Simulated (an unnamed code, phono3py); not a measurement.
# Calculated records

```xyz
3
Lattice="0.000 3.591 3.591 3.591 0.000 3.591 3.591 3.591 0.000" Properties=species:S:1:pos:R:3 pbc="T T T" subject="SrCl2 (Fm-3m): solver, mesh and scattering choices in phono3py" method="DFT RPBE, scalar-relativistic, plane waves, PAW; phono3py on the unnamed code's force constants (and 1 further level or step)" program="phono3py 4.10.0 and the unnamed code" settings_of_one_run="third order supercell 2×2×2, 4×4×4 supercell, pair cutoff 3.741 Å, dipole term on, q-mesh of the transport sums 15×15×15, isotopes natural, solver RTA, delta function tetrahedron" cost="21 runs, 11 min in all on 4 threads of Arm Neoverse V1, shared host (the runs of this entry)" notes="The last step of the mesh series (23 to 29) moves κ at 300 K by +1.7 %, while the coarsest mesh gives 53 % of the densest value. A measured thermal conductivity near room temperature is 2.3 W/m/K (arXiv:1611.05481); the calculated 0.918 W/m/K differs by -60 %. The relaxed cell is 9 % larger in volume than the database cell, which softens most phonons and usually lowers κ; no run here tested that. Missing scattering can’t explain a value that is too low; the supercell, the cutoff, the meshes, the functional and the use of 0 K frequencies can." kappa_at_300_k_rta_natural_isotopes_mesh_15x15x15="0.959 W/m/K" kappa_at_300_k_rta_pure_mesh_15x15x15="0.962 W/m/K" kappa_at_300_k_lbte_mesh_11x11x11="0.918 W/m/K" kappa_at_300_k_with_coherences_mesh_15x15x15="1.20 W/m/K" kappa_at_300_k_no_dipole_term_mesh_15x15x15="0.952 W/m/K"
Sr    0.000    0.000    0.000
Cl    1.795    1.795    1.795
Cl    5.386    5.386    5.386
```

[Logs are printed without paths, hosts, clocks, repeated set-up lines and the standing remarks that a program may print on its own settings, such as how far it seeks lower states.]

[Hosts, paths, dates, database ids (printed as entryN), source tags and the programs' standing remarks are cut or masked in the printed files.]

[A step with changed settings may run another functional than the one named; its input shows which.]
